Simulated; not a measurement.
# The energy per atom of Te2W (Pmn2_1)

Wanted: Te2W (Pmn2_1) at rest, in the settings of the defect cells.

Main program and level: unnamed code; plane-wave PAW DFT, PBEsol; relaxation of a reference phase for chemical potentials; PAW set soft_1.

### Step 1. Set-up

Symmetry: Pmn2_1, No. 31, orthorhombic system. The conventional cell has a = 3.519 Å, b = 6.302 Å, c = 15.006 Å, α = 90.00°, β = 90.00°, γ = 90.00°. Te has 3 W at 2.83 to 2.84 Å nearest. Nearest to Te lie 3 W at 2.71 to 2.72 Å. Nearest to Te lie 3 W at 2.83 to 2.84 Å. W has 6 Te at 2.71 to 2.84 Å and 2 W at 2.86 Å nearest. Nearest to W lie 6 Te at 2.71 to 2.84 Å and 2 W at 2.86 Å. Farther neighbours and most contacts between anions are not listed.

### Step 2. Reference phase

Lattice and positions are set free, within the symmetry that the program keeps.

The input, pbesol/input.yaml:

```yaml
crystal:
  lattice:
    - [3.5185996, 0.0, 0.0]
    - [0.0, 6.3023362, 0.0]
    - [0.0, 0.0, 15.0057767]
  atoms:
    - { symbol: Te, position: [0.5, 0.7957999, 0.91024026] }
    - { symbol: Te, position: [0.0, 0.2042001, 0.41024026] }
    - { symbol: Te, position: [0.5, 0.69726959, 0.36924759] }
    - { symbol: Te, position: [0.0, 0.30273041, 0.86924759] }
    - { symbol: Te, position: [0.0, 0.85774023, 0.64589266] }
    - { symbol: Te, position: [0.5, 0.14225977, 0.14589266] }
    - { symbol: Te, position: [0.0, 0.64797225, 0.10482813] }
    - { symbol: Te, position: [0.5, 0.35202775, 0.60482813] }
    - { symbol: W, position: [0.5, 0.95599593, 0.51473308] }
    - { symbol: W, position: [0.0, 0.04400407, 0.01473308] }
    - { symbol: W, position: [0.5, 0.39962476, 0.00034828] }
    - { symbol: W, position: [0.0, 0.60037524, 0.50034828] }
basis:
  ecutwfc: 420
  xc_grid: 2
hamiltonian:
  xc: pbesol
  pseudopotentials: { kind: paw, paw: { folder: soft_1 }, xc_functional: pbe }
kpoints:
  mp_grid: { grid: [11, 6, 3] }
scf:
  occupations: { method: fermi_dirac, width: 0.05 }
  max_iter: 150
output:
  forces: true
  stress: true
relax:
  f_tol: 0.01
  max_steps: 60
  cell: {}
checkpoint:
  write: "../pbesol.run"
  compress: false
  write_wavefunctions: false
  write_every: 100000
```

The run is started by

```
dft run input.yaml --threads 4 --pin off --max-ram 7536MiB --backend cpu --events-out ev --progress --plain --runs-dir out
```

Numbers of over 12 decimals in the logs are rounded to 6 here.

The log of the run:

```text
[... repeated set-up lines and file paths are left out, and long positions are rounded to six places ...]
Engine: dft, aarch64-unknown-linux-gnu
Pseudopotentials: kind: paw
Pseudopotential: Te, paw, valence charge 16, recommended cutoff 420 eV (normal), soft_1/Te.paw
Pseudopotential: W, paw, valence charge 14, recommended cutoff 420 eV (normal), soft_1/W.paw
Functional definition: PBEsol
  exchange = pbesol_x
  correlation = pbesol_c
Crystal: 12 atoms, lattice volume = 332.759 Å³
Basis set: ecut = 420 eV, 6489 PW (Γ), exchange–correlation on 48×90×216 points (8 copies of the dense FFT grid, shifted against one another)
Bands: 111, of which v1, the nominal top of the filled ones, is band 92 counted from 1 (91 counted from 0)
Symmetry: 4 space group operations
Space group: Pmn21 (ITA 31), of the structure as read, at distance tolerance 6.9e-5 Å
k-points: 48 of 198 (time reversal used)
Non-local potential: Te, projectors of the file, l = 0: 2, l = 1: 2, l = 2: 2, l = 3: 1
Non-local potential: W, projectors of the file, l = 0: 3, l = 1: 2, l = 2: 2, l = 3: 1
PAW form: soft (Blöchl's): semilocal exchange-correlation on the pseudo side does not see the compensation charge
PAW frozen core: Te, regenerated for the run's functional, and the local potential with it (the file was generated under x = pbe(κ = 0.804, μ = 0.219515), c = pbe(β = 0.066725))
PAW frozen core: W, regenerated for the run's functional, and the local potential with it (the file was generated under x = pbe(κ = 0.804, μ = 0.219515), c = pbe(β = 0.066725))
PAW one-centre angular grid: Te, 590 points (default); XC on 64 Gauss nodes
PAW one-centre angular grid: W, 590 points (default); XC on 64 Gauss nodes
Initial density: superposition of atomic densities (chi_scale 0.1, normalization cell, long waves kept (reshape's long-wave potential 0.07 eV rms))
Initial wavefunctions: pseudopotential atomic-orbital guess
Functional: x = pbesol(κ = 0.804, μ = 0.123457), c = pbesol(β = 0.046)
SCF iter   1: F=—  HF=-96245.614068 eV  |F-HF|=—  |Δ(HF+E_count)|=         —  Δρ=3.45e-2  dr2=4.16e0  ethr=3.10e-3  ⟨swp⟩=6.1  Hψ=19744  notcnv=0  defer=6
preconditioner: auto → LDOS  [metal: Δε(μ)=0.040 eV  Ē_g=7.649 eV  σ=0.050 eV  W_gap=0.20  n_scr=92 (ndim 8)  ℏωp=17.3 eV  f_vac=0.074  D(μ)=1.18/eV (n_scr^D=2)  β→1.0]
SCF iter   2: F=—  HF=-96245.577859 eV  |F-HF|=—  |Δ(HF+E_count)|=   3.62e-2  Δρ=2.96e-2  dr2=5.65e0  ethr=2.26e-3  ⟨swp⟩=3.0  Hψ=11291  notcnv=0  defer=529
SCF iter   3: F=—  HF=-96244.433025 eV  |F-HF|=—  |Δ(HF+E_count)|=    1.14e0  Δρ=9.21e-3  dr2=1.04e0  ethr=2.26e-3  ⟨swp⟩=3.4  Hψ=10351  notcnv=0  defer=489
SCF iter   4: F=—  HF=-96244.307879 eV  |F-HF|=—  |Δ(HF+E_count)|=   1.25e-1  Δρ=2.64e-3  dr2=5.51e-2  ethr=5.66e-4  ⟨swp⟩=3.0  Hψ=6859  notcnv=0  defer=450
SCF iter   5: F=—  HF=-96244.293649 eV  |F-HF|=—  |Δ(HF+E_count)|=   1.42e-2  Δρ=7.74e-4  dr2=1.99e-3  ethr=2.99e-5  ⟨swp⟩=2.5  Hψ=8188  notcnv=0  defer=450
SCF iter   6: F=—  HF=-96244.293284 eV  |F-HF|=—  |Δ(HF+E_count)|=   3.65e-4  Δρ=2.21e-4  dr2=4.41e-4  ethr=1.08e-6  ⟨swp⟩=2.3  Hψ=9072  notcnv=0  defer=450
SCF iter   7: F=—  HF=-96244.293238 eV  |F-HF|=—  |Δ(HF+E_count)|=   4.56e-5  Δρ=7.74e-5  dr2=3.12e-5  ethr=2.39e-7  ⟨swp⟩=2.0  Hψ=6225  notcnv=0  defer=450
SCF iter   8: F=—  HF=-96244.293327 eV  |F-HF|=—  |Δ(HF+E_count)|=   8.91e-5  Δρ=3.14e-5  dr2=1.44e-6  ethr=1.70e-8  ⟨swp⟩=2.0  Hψ=5930  notcnv=0  defer=450
SCF iter   9: F=—  HF=-96244.293328 eV  |F-HF|=—  |Δ(HF+E_count)|=   3.37e-7  Δρ=8.45e-6  dr2=1.18e-7  ethr=7.83e-10  ⟨swp⟩=2.0  Hψ=6582  notcnv=0  defer=450
SCF iter  10: F=-96244.293328 eV  HF=-96244.293328 eV  |F-HF|=2.17e-9  |Δ(HF+E_count)|=   2.58e-8  Δρ=1.68e-6  dr2=6.99e-9  ethr=5.43e-11  ⟨swp⟩=4.0  Hψ=16093  notcnv=0
SCF 1 converged in 10 iterations: F = -96244.293328 eV  dr2 = 6.99e-9
  greatest PAW one-centre occupation: 0.999 electrons in one spin orbital (limit 2), on the W atom at site 11 (counted from 0), in its partial waves of l = 0
relax step   1: F+E_penalty+E_count = -96244.29332757 eV  Δ(F+E_penalty+E_count) = +0.000e0 eV  max|allowed force component| = 1.728e-1 eV/Å  Δτ_max = 0.0000 Å  P = -2.605 GPa  Ω = 332.759 Å³  (10 SCF iters, dr2 threshold 1.00e-7 eV, accepted)
[... the SCF cycles and remarks between the steps are left out from here to the last step ...]
relax step   2: F+E_penalty+E_count = -96244.12131851 eV  Δ(F+E_penalty+E_count) = +1.720e-1 eV  max|allowed force component| = 6.263e-1 eV/Å  Δτ_max = 0.0612 Å  P = +5.333 GPa  Ω = 302.384 Å³  energy of the carried Pulay correction = +8.511e-3 eV  (7 SCF iters, dr2 threshold 1.20e-6 eV, rejected (line search))
relax step   3: F+E_penalty+E_count = -96244.42033594 eV  Δ(F+E_penalty+E_count) = -1.270e-1 eV  max|allowed force component| = 3.093e-2 eV/Å  Δτ_max = 0.0547 Å  P = -0.327 GPa  Ω = 317.095 Å³  energy of the carried Pulay correction = +4.219e-3 eV  (11 SCF iters, accepted)
relax step   4: F+E_penalty+E_count = -96244.43230965 eV  Δ(F+E_penalty+E_count) = -1.197e-2 eV  max|allowed force component| = 2.807e-2 eV/Å  Δτ_max = 0.0402 Å  P = +0.175 GPa  Ω = 310.660 Å³  energy of the carried Pulay correction = +6.055e-3 eV  (6 SCF iters, dr2 threshold 5.01e-7 eV, accepted)
relax step   5: F+E_penalty+E_count = -96244.43603543 eV  Δ(F+E_penalty+E_count) = -3.726e-3 eV  max|allowed force component| = 2.696e-2 eV/Å  Δτ_max = 0.0222 Å  P = +0.052 GPa  Ω = 308.920 Å³  energy of the carried Pulay correction = +6.562e-3 eV  (6 SCF iters, dr2 threshold 3.38e-7 eV, accepted)
relax step   6: F+E_penalty+E_count = -96244.43634258 eV  Δ(F+E_penalty+E_count) = -3.072e-4 eV  max|allowed force component| = 8.463e-3 eV/Å  Δτ_max = 0.0072 Å  P = -0.017 GPa  Ω = 308.653 Å³  energy of the carried Pulay correction = +6.641e-3 eV  (6 SCF iters, dr2 threshold 4.54e-8 eV, accepted)
Basis set: ecut = 420 eV, 6025 PW (Γ), exchange–correlation on 48×90×192 points (8 copies of the dense FFT grid, shifted against one another)
Initial wavefunctions: pseudopotential atomic-orbital guess (no wavefunctions were taken with the density)
iter 1 solved again at ethr=1.04e-6 eV; its pass at ethr=3.10e-3 eV (dr2=1.92e-3 eV) is discarded
SCF iter   1: F=—  HF=-96244.430232 eV  |F-HF|=—  |Δ(HF+E_count)|=         —  Δρ=1.10e-4  dr2=8.36e-6  ethr=1.04e-6  ⟨swp⟩=3.0  Hψ=33923  notcnv=0
SCF iter   2: F=—  HF=-96244.430329 eV  |F-HF|=—  |Δ(HF+E_count)|=   9.65e-5  Δρ=3.32e-5  dr2=6.36e-6  ethr=4.54e-9  ⟨swp⟩=2.2  Hψ=9555  notcnv=0
SCF iter   3: F=—  HF=-96244.430328 eV  |F-HF|=—  |Δ(HF+E_count)|=   1.15e-6  Δρ=1.78e-5  dr2=4.71e-6  ethr=3.46e-9  ⟨swp⟩=2.0  Hψ=8987  notcnv=0
SCF iter   4: F=—  HF=-96244.430327 eV  |F-HF|=—  |Δ(HF+E_count)|=   5.95e-7  Δρ=6.03e-6  dr2=2.53e-7  ethr=2.56e-9  ⟨swp⟩=2.0  Hψ=5787  notcnv=0
SCF iter   5: F=—  HF=-96244.430327 eV  |F-HF|=—  |Δ(HF+E_count)|=   5.03e-8  Δρ=1.52e-6  dr2=1.27e-8  ethr=1.38e-10  ⟨swp⟩=2.0  Hψ=7603  notcnv=0
SCF iter   6: F=—  HF=-96244.430327 eV  |F-HF|=—  |Δ(HF+E_count)|=  6.26e-10  Δρ=3.80e-7  dr2=5.56e-10  ethr=6.92e-12  ⟨swp⟩=2.7  Hψ=8827  notcnv=0
SCF iter   7: F=-96244.430327 eV  HF=-96244.430327 eV  |F-HF|=7.28e-11  |Δ(HF+E_count)|=  2.91e-11  Δρ=1.22e-7  dr2=8.69e-11  ethr=1.00e-12  ⟨swp⟩=4.9  Hψ=16613  notcnv=0
SCF 7 converged in 7 iterations: F = -96244.430327 eV  dr2 = 8.69e-11
relax step   7: F+E_penalty+E_count = -96244.43032690 eV  Δ(F+E_penalty+E_count) = +6.016e-3 eV  max|allowed force component| = 7.967e-3 eV/Å  Δτ_max = 0.0000 Å  P = -0.025 GPa  Ω = 308.653 Å³  stress off target by 4.83e-2 GPa  SCF on the basis re-selected at this cell (its energy is not comparable with the rows above)  (7 SCF iters)
basis re-selected at this cell: Δ(F+E_penalty+E_count) = +6.016e-3 eV, ΔP = -0.007 GPa vs the last step (what re-selecting the basis moved, of the pressure what is left beyond the Pulay correction that the steps carried, after the strain that the cell walked [...]
SCF converged after 7 iterations
Free energy (F): -96244.430327 eV
Harris-Foulkes:  -96244.430327 eV  (|F-HF|=7.28e-11)
Internal energy: -96244.412519 eV  (E = F + TS)
E sigma→0 (E₀):  -96244.421423 eV
Entropy (-TS):   -0.017808 eV (-1.484 meV/atom)
Fermi energy:    12.452178 eV
--- Per-component energies (eV) ---
  E_band       = -2527.968893
  E_kinetic    = 3078.566630
  E_local      = -17973.847062  (includes V_loc(G=0)·N_el)
  E_nonlocal   = 459.712486
  E_hartree    = 8742.827463
  E_xc         = -2038.842414
  E_vxc        = -1744.115393  (∫ρ·V_xc dr)
  E_paw        = -70557.711009  (= ΣΔE_a)
  E_vpaw       = -3833.941827  (= ΣTr[D̂ρ^β])
  E_aug_tail   = 0.001277  (compensation charges beyond the density's cutoff)
  E_ewald      = -17959.005811
  E_core_change = 3.885921  (= ΣΔE_core)
  E_smearing   = -0.017808  (= −TS)
  E_closure    = 0.000000  (closes the sum)
  Σ components = -96244.430327   (vs F -96244.430327, Δ=0.00e0)
--- Forces (eV/Å), atoms counted from 1 ---
  atom   1  Te    -0.00000000    -0.00350300     0.00009068
  atom   2  Te     0.00000000     0.00350300     0.00009068
  atom   3  Te     0.00000000    -0.00202300     0.00796663
  atom   4  Te     0.00000000     0.00202300     0.00796663
  atom   5  Te     0.00000000     0.00025488    -0.00605954
  atom   6  Te     0.00000000    -0.00025488    -0.00605954
  atom   7  Te     0.00000000     0.00246543    -0.00016296
  atom   8  Te    -0.00000000    -0.00246543    -0.00016296
  atom   9  W      0.00000000    -0.00339909    -0.00495354
  atom  10  W     -0.00000000     0.00339909    -0.00495354
  atom  11  W      0.00000000    -0.00284935     0.00311856
  atom  12  W     -0.00000000     0.00284935     0.00311856
  max |Σ_I F_I| component: 3.31e-7 eV/Å
--- Stress (GPa, compression-positive) ---
        0.000818      -0.000000      -0.000000
       -0.000000      -0.026604      -0.000000
       -0.000000      -0.000000      -0.048285
  P = ⅓ Tr σ = -0.0247 GPa (-0.247 kbar)
--- Relaxed structure (6 steps of the walk, 5 accepted, 1 SCFs on fresh bases) ---
  F+E_penalty+E_count = -96244.43032690 eV   max|allowed force component| = 7.967e-3 eV/Å   (the final SCF, on the basis selected at the relaxed cell)
  cell:  # Å, volume = 308.6532 Å³
    - [3.450807, 0.0, 0.0]
    - [0.0, 6.249775, 0.0]
    - [0.0, 0.0, 14.311521]
  atoms:
    - { symbol: Te, position: [0.5, 0.799258, 0.905796] }
    - { symbol: Te, position: [0.0, 0.200742, 0.405796] }
    - { symbol: Te, position: [0.5, 0.694163, 0.361703] }
    - { symbol: Te, position: [0.0, 0.305837, 0.861703] }
    - { symbol: Te, position: [0.0, 0.850228, 0.653446] }
    - { symbol: Te, position: [0.5, 0.149772, 0.153446] }
    - { symbol: Te, position: [0.0, 0.655534, 0.109212] }
    - { symbol: Te, position: [0.5, 0.344466, 0.609212] }
    - { symbol: W, position: [0.5, 0.950512, 0.515017] }
    - { symbol: W, position: [0.0, 0.049488, 0.015017] }
    - { symbol: W, position: [0.5, 0.405263, 0.000116] }
    - { symbol: W, position: [0.0, 0.594737, 0.500116] }
```

It took 9 min on 4 threads of Arm Neoverse N1, shared host; peak memory 1.7 GiB; 35 min of CPU time.

Relaxation path:

```
step  energy less that of the first step (eV)  largest force component (eV/Å)  pressure (GPa)  volume (Å³)
   1                                   0.0000                          0.1728           -2.60       332.76
   2                                   0.1720                          0.6263            5.33       302.38
   3                                  -0.1270                          0.0309           -0.33       317.09
   4                                  -0.1390                          0.0281            0.18       310.66
   5                                  -0.1427                          0.0270            0.05       308.92
   6                                  -0.1430                          0.0085           -0.02       308.65
  7*                                  -0.1370                          0.0080           -0.02       308.65
```

Relaxation steps marked * repeat the geometry before them on a plane-wave basis chosen anew for their cell, so energy and pressure can jump there. Relaxation step 2 was tried and not accepted.

The run keeps the 4 symmetry operations that it works with, so distortions that break them were not tested.

```
conventional cell, symmetrised  before   after  change
                         a (Å)   3.519   3.451  -1.9 %
                         b (Å)   6.302   6.250  -0.8 %
                         c (Å)  15.006  14.312  -4.6 %
              volume (Å³/atom)   27.73   25.72  -7.2 %
```

The atoms that moved most (Å, as changes of fractional coordinates times the final cell):

```
atom     dx      dy      dz  length
 Te5  0.000  -0.047   0.108   0.118
 Te6  0.000   0.047   0.108   0.118
 Te3  0.000  -0.019  -0.108   0.110
 Te4  0.000   0.019  -0.108   0.110
 Te8  0.000  -0.047   0.063   0.079
 Te7  0.000   0.047   0.063   0.079
 Te1  0.000   0.022  -0.064   0.067
 Te2  0.000  -0.022  -0.064   0.067
```

The relaxed structure:

```xyz
12
Lattice="3.4508 0.0000 0.0000 0.0000 6.2498 0.0000 0.0000 0.0000 14.3115" Properties=species:S:1:pos:R:3 pbc="T T T"
Te    1.7254    4.9952   12.9633
Te    0.0000    1.2546    5.8076
Te    1.7254    4.3384    5.1765
Te    0.0000    1.9114   12.3323
Te    0.0000    5.3137    9.3518
Te    1.7254    0.9360    2.1960
Te    0.0000    4.0969    1.5630
Te    1.7254    2.1528    8.7188
W     1.7254    5.9405    7.3707
W     0.0000    0.3093    0.2149
W     1.7254    2.5328    0.0017
W     0.0000    3.7170    7.1574
```

Numbers from this step:

```
energy per atom on the program's zero : -8020.3685 eV
```

The relaxation ends with a largest force component of 0.0080 eV/Å and a pressure of -0.02 GPa.

### Step 3. What came out

```yaml
formation_energy_from_te_trigonal_tellurium_and_w_bcc: -0.107 eV/atom
volume_per_atom_start_and_end: 27.73 and 25.72 Å³
cell_vectors_at_the_end_lengths: 3.451, 6.250, 14.312 Å
```

The cell shrank by 7.2 % in volume. From the first step to the last the energy fell by 0.137 eV, across changes of basis, and the largest move was 0.12 Å (Te5 and 1 other atom alike). The energy per atom is on the program's own zero and has a meaning only in differences between runs alike.

[Logs are printed without paths, hosts, clocks, repeated set-up lines and the standing remarks that a program may print on its own settings, such as how far it seeks lower states.]

[Elemental Th, Pa, Ac and Ra were run at their measured lattice, without relaxation.]

[Hosts, paths, dates, database ids (printed as entryN), source tags and the programs' standing remarks are cut or masked in the printed files.]
